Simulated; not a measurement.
# Magnetic state of GdIn5Rh from several starts, part 2 of 2

Wanted: the moments of GdIn5Rh and the energy of each order that was tried.

Plane-wave spin-polarised DFT; first run at PBE with U = 6 eV on Gd f; each input names its own settings.

So far, largest site moment (μB): step 2 (order 1, typed as ferro +) 7.13.

In doubt: couplings from runs with rigid moments are approximate, which bears on exchange couplings and what follows from them.

### Step 3. Run 2 (antiferro q=(0,1/2,0) +−)

Level of this step: PBE with U = 6 eV on Gd f; plane-wave spin-polarised DFT, collinear, PAW, self-consistent single point; PAW set soft_1.

Wavevectors q are in fractions of the reciprocal vectors of the first cell as typed.

Opposed moments come next; the k mesh has the same density, so that energies compare.

The cell is doubled to 14 atoms to hold this order.

The input, input.yaml:

```yaml
crystal:
  lattice:
    - [4.64585129, 0.0, 0.0]
    - [0.0, 9.29170258, 0.0]
    - [0.0, 0.0, 7.47232489]
  atoms:
    - { symbol: Gd, position: [0.0, 0.0, 0.0], spin: 7.0 }
    - { symbol: Gd, position: [0.0, 0.5, 0.0], spin: -7.0 }
    - { symbol: In, position: [0.0, 0.25, 0.30212564] }
    - { symbol: In, position: [0.0, 0.75, 0.30212564] }
    - { symbol: In, position: [0.0, 0.25, 0.69787436] }
    - { symbol: In, position: [0.0, 0.75, 0.69787436] }
    - { symbol: In, position: [0.5, 0.0, 0.30212564] }
    - { symbol: In, position: [0.5, 0.5, 0.30212564] }
    - { symbol: In, position: [0.5, 0.0, 0.69787436] }
    - { symbol: In, position: [0.5, 0.5, 0.69787436] }
    - { symbol: In, position: [0.5, 0.25, 0.0] }
    - { symbol: In, position: [0.5, 0.75, 0.0] }
    - { symbol: Rh, position: [0.0, 0.0, 0.5] }
    - { symbol: Rh, position: [0.0, 0.5, 0.5] }
magnetization:
  spin_polarized: true
kpoints:
  mp_grid: { grid: [8, 4, 4] }
hamiltonian:
  xc: pbe
  hubbard:
    sites: [{ species: Gd, l: f, u_eff: 6.0 }]
    projectors: ortho-atomic
  pseudopotentials: { kind: paw, paw: { folder: soft_1 } }
scf:
  occupations: { method: fermi_dirac, width: 0.05 }
  lower_state_search: "off"
checkpoint:
  write: ground.run
  compress: false
  write_wavefunctions: false
  write_every: 100000
```

On the command line:

```bash
$ dft run input.yaml --threads 8 --pin off --max-ram 15360MiB --backend cpu --events-out ev --progress --plain --runs-dir out
```

Numbers of over 12 decimals in the logs are rounded to 6 here.

The log of the run:

```text
[...]
Crystal: 14 atoms, lattice volume = 322.564 Å³
Basis set: ecut = 420 eV, 6333 PW (Γ)
Bands: 129, of which v1, the nominal top of the filled ones, is band 100 counted from 1 (99 counted from 0)
Symmetry: 8 space group operations
[...]
k-points: 45 of 128
[...]
Starting moments: Σ|m| = 14 μB on 2 of 14 sites
Starting magnetic order: antiferromagnet; a translation exchanges its spin sublattices: spin-degenerate at every k-point
[...]
SCF iter   1: F=—  HF=-87497.904307 eV  |F-HF|=—  |Δ(HF+E_count)|=         —  Δρ=3.03e-1 (↑3.03e-1 ↓3.03e-1)  dr2=2.07e3  dr2_m=5.13e1  M=0.000 μB ∫|m|=3.835 μB  β_m=0.30  ethr=3.10e-3  ⟨swp⟩=6.0  Hψ=21730  notcnv=0  defer=139
[...]
SCF iter  17: F=-87456.037977 eV  HF=-87456.037978 eV  |F-HF|=1.74e-8  |Δ(HF+E_count)|=   1.92e-8  Δρ=1.17e-6 (↑1.17e-6 ↓1.17e-6)  dr2=2.34e-8  dr2_m=8.15e-11  M=0.000 μB ∫|m|=14.913 μB  ethr=5.00e-11  ⟨swp⟩=12.3  Hψ=27579  notcnv=0
SCF 1 converged in 17 iterations: F = -87456.037977 eV  dr2 = 2.34e-8
[...]
SCF converged after 17 iterations
Magnetization: 0.0000 μB (100.0000 up, 100.0000 down)
Absolute magnetization: 14.9300 μB (∫|ρ↑−ρ↓|, with the PAW one-centre terms)
[...]
Per-site moments (μB) at R_I (Å): [(7.168012, 1.336185), (-7.168012, 1.336185), (2.285126554612317e-16, 1.135851), (1.27239809149553e-16, 1.135851), (3.382386593389314e-16, 1.135851), (-1.1252728174784612e-16, 1.135851), (-0.00545308, 1.135851), (0.00545308, 1.135851), (-0.00545308, 1.135851), (0.00545308, 1.135851), (-2.7476279690849133e-16, 1.336185), (2.6608660670883135e-16, 1.336185), (0.00864744, 1.135851), (-0.00864744, 1.135851)]
Free energy (F): -87456.037977 eV
[...]
Internal energy: -87455.999983 eV  (E = F + TS)
E sigma→0 (E₀):  -87456.018980 eV
Entropy (-TS):   -0.037995 eV (-2.714 meV/atom)
Fermi energy:    13.009303 eV
[...]
Occupation matrices written to <dir>
```

It took 26 s on 8 threads of Arm Neoverse V2, shared host; peak memory 4.1 GiB.

Site moment by atom:

| atom | site moment (μB) |
| --- | --- |
| Gd1 | 7.17 |
| Gd2 | -7.17 |
| In3 | 0.00 |
| In4 | 0.00 |
| In5 | 0.00 |
| In6 | 0.00 |
| In7 | -0.01 |
| In8 | 0.01 |
| In9 | -0.01 |
| In10 | 0.01 |
| In11 | 0.00 |
| In12 | 0.00 |
| Rh13 | 0.01 |
| Rh14 | -0.01 |

The run ends antiferromagnetic, with moments up to 7.17 μB, 1.36 meV an atom below the first run in free energy.

### Step 4. Order 3, typed as antiferro q=(1/2,1/2,0) +−

A self-consistent run from these starting moments shows which magnetic state they lead to.

This order needs a doubled cell of 14 atoms.

This run holds the same structure in another cell (a 4.646 → 9.292 Å, b 9.292 → 6.570 Å, γ 90.0 → 45.0°).

input.yaml, the sections that differ from step 3:

```yaml
crystal:
  lattice:
    - [9.29170258, 0.0, 0.0]
    - [4.64585129, 4.64585129, 0.0]
    - [0.0, 0.0, 7.47232489]
  atoms:
    - { symbol: Gd, position: [0.0, 0.0, 0.0], spin: 7.0 }
    - { symbol: Gd, position: [0.5, 0.0, 0.0], spin: -7.0 }
    - { symbol: In, position: [0.75, 0.5, 0.30212564] }
    - { symbol: In, position: [0.25, 0.5, 0.30212564] }
    - { symbol: In, position: [0.75, 0.5, 0.69787436] }
    - { symbol: In, position: [0.25, 0.5, 0.69787436] }
    - { symbol: In, position: [0.25, 0.0, 0.30212564] }
    - { symbol: In, position: [0.75, 0.0, 0.30212564] }
    - { symbol: In, position: [0.25, 0.0, 0.69787436] }
    - { symbol: In, position: [0.75, 0.0, 0.69787436] }
    - { symbol: In, position: [0.0, 0.5, 0.0] }
    - { symbol: In, position: [0.5, 0.5, 0.0] }
    - { symbol: Rh, position: [0.0, 0.0, 0.5] }
    - { symbol: Rh, position: [0.5, 0.0, 0.5] }
kpoints:
  mp_grid: { grid: [4, 8, 4] }
# magnetization, hamiltonian, scf, checkpoint: as in step 3
```

The log of the run:

```text
[...]
Crystal: 14 atoms, lattice volume = 322.564 Å³
Basis set: ecut = 420 eV, 6325 PW (Γ)
Bands: 129, of which v1, the nominal top of the filled ones, is band 100 counted from 1 (99 counted from 0)
Symmetry: 16 space group operations
[...]
k-points: 27 of 128
[...]
Starting moments: Σ|m| = 14 μB on 2 of 14 sites
[...]
Free energy (F): -87456.030322 eV
[...]
Internal energy: -87455.992558 eV  (E = F + TS)
E sigma→0 (E₀):  -87456.011440 eV
Entropy (-TS):   -0.037763 eV (-2.697 meV/atom)
Fermi energy:    13.011092 eV
[...]
Occupation matrices written to <dir>
[key lines of the parts left out:]
SCF converged after 17 iterations
Magnetization: 0.0000 μB (100.0000 up, 100.0000 down)
```

Elapsed: 16 s, on 8 threads; peak memory 3.2 GiB.

Site moment by atom:

| atom | site moment (μB) |
| --- | --- |
| Gd1 | 7.16 |
| Gd2 | -7.16 |
| In3 | 0.00 |
| In4 | 0.00 |
| In5 | 0.00 |
| In6 | 0.00 |
| In7 | 0.00 |
| In8 | 0.00 |
| In9 | 0.00 |
| In10 | 0.00 |
| In11 | 0.00 |
| In12 | 0.00 |
| Rh13 | 0.01 |
| Rh14 | -0.01 |

The run ends antiferromagnetic, with moments up to 7.16 μB, 0.816 meV an atom below the first run in free energy.

### Step 5. Ranking

Lowest of the starts tried; no proof of the ground state. Ranking, by row:

| typed order | final state | order kept | energy over the lowest (meV an atom) | energy (meV a magnetic atom) | largest moment (μB) | net moment (μB a cell) | atoms |
| --- | --- | --- | --- | --- | --- | --- | --- |
| antiferro q=(0,1/2,0) +- | antiferromagnetic | yes | 0 | 0 | 7.168 | 0 | 14 |
| antiferro q=(1/2,1/2,0) +- | antiferromagnetic | yes | 0.547 | 3.828 | 7.159 | 0 | 14 |
| ferro + | ferromagnetic | yes | 1.363 | 9.542 | 7.134 | 7.124 | 7 |

### Step 6. Check by the couplings

Couplings from a run on the lowest state (rigid moments), the nearest shells, then any above a tenth of the largest J:

| pair | distance (Å) | mean J (meV) | range within the shell (meV) |
| --- | --- | --- | --- |
| Gd–Gd | 4.65 | -0.672 | 0.17 |
| Gd–Gd | 6.57 | -0.713 | 0 |
| Gd–Gd | 7.47 | -0.356 | 0 |
| Gd–Gd | 8.80 | 0.00568 | 0 |
| Gd–Gd | 9.29 | 0.0272 | 0 |
| Gd–Gd | 9.95 | 0.0462 | 0 |

With E = −Σ J e·e over ordered pairs, summed pair by pair out to 10.39 Å, the orders cost (meV a magnetic atom):

| typed order | self-consistent | from the couplings |
| --- | --- | --- |
| antiferro q=(0,1/2,0) +- | 0.0 | 0.0 |
| antiferro q=(1/2,1/2,0) +- | 3.8 | 2.8 |
| ferro + | 9.5 | 7.9 |

### Step 7. What came out

```json
{
 "lowest state found": "antiferromagnetic (typed antiferro q=(0,1/2,0) +−)",
 "largest site moment in that state": "7.17 μB",
 "net moment a cell in that state": "0 μB",
 "next state": "antiferromagnetic, 3.83 meV a magnetic atom higher"
}
```

In words: Of the runs that finished, the antiferromagnetic state from the start «antiferro q=(0,1/2,0) +−» lies lowest, with moments up to 7.17 μB, 3.8 meV a magnetic atom below the next, another antiferromagnetic state. The moments on Gd change by no more than 1 % between the orders, so they keep their size. A coupling run on the lowest state with moments reads a negative rotation (-8.2 meV a cell at q = (0.00, 0.00, -0.50) of its cell, a point of a coarse mesh), so another order, collinear or not, may lie lower; for orders in the ranking the self-consistent energies outweigh this reading. The couplings rank the orders as the self-consistent runs do; the largest miss is 1.69 meV, on an order at 9.54 meV.

**Limits.** Only free energies at a smearing of 0.05 eV are compared; with states at the Fermi level the differences shift at zero width. Only 3 distinct end states were reached, which is no proof of the ground state: further patterns and wavevectors are not in the ranking. The cell is a computed entry of a database, at its computed volume; whether it is the phase that this substance takes at low temperature was not checked, so the results belong to this structure alone. The program's own search for lower states was off in the run that this rests on. The 4f shell is half filled, so it carries no orbital moment to first order.

[Logs and program files are shortened in this print: banners, set-up blocks, solver, clock and traceback lines can be left out without a mark of their own.]

[Logs are printed without paths, hosts, clocks, repeated set-up lines and the standing remarks that a program may print on its own settings, such as how far it seeks lower states.]

[Hosts, paths, dates, database ids (printed as entryN), source tags and the programs' standing remarks are cut or masked in the printed files.]

[Where a cell is said to come from a database of computed structures, the database is the Materials Project.]
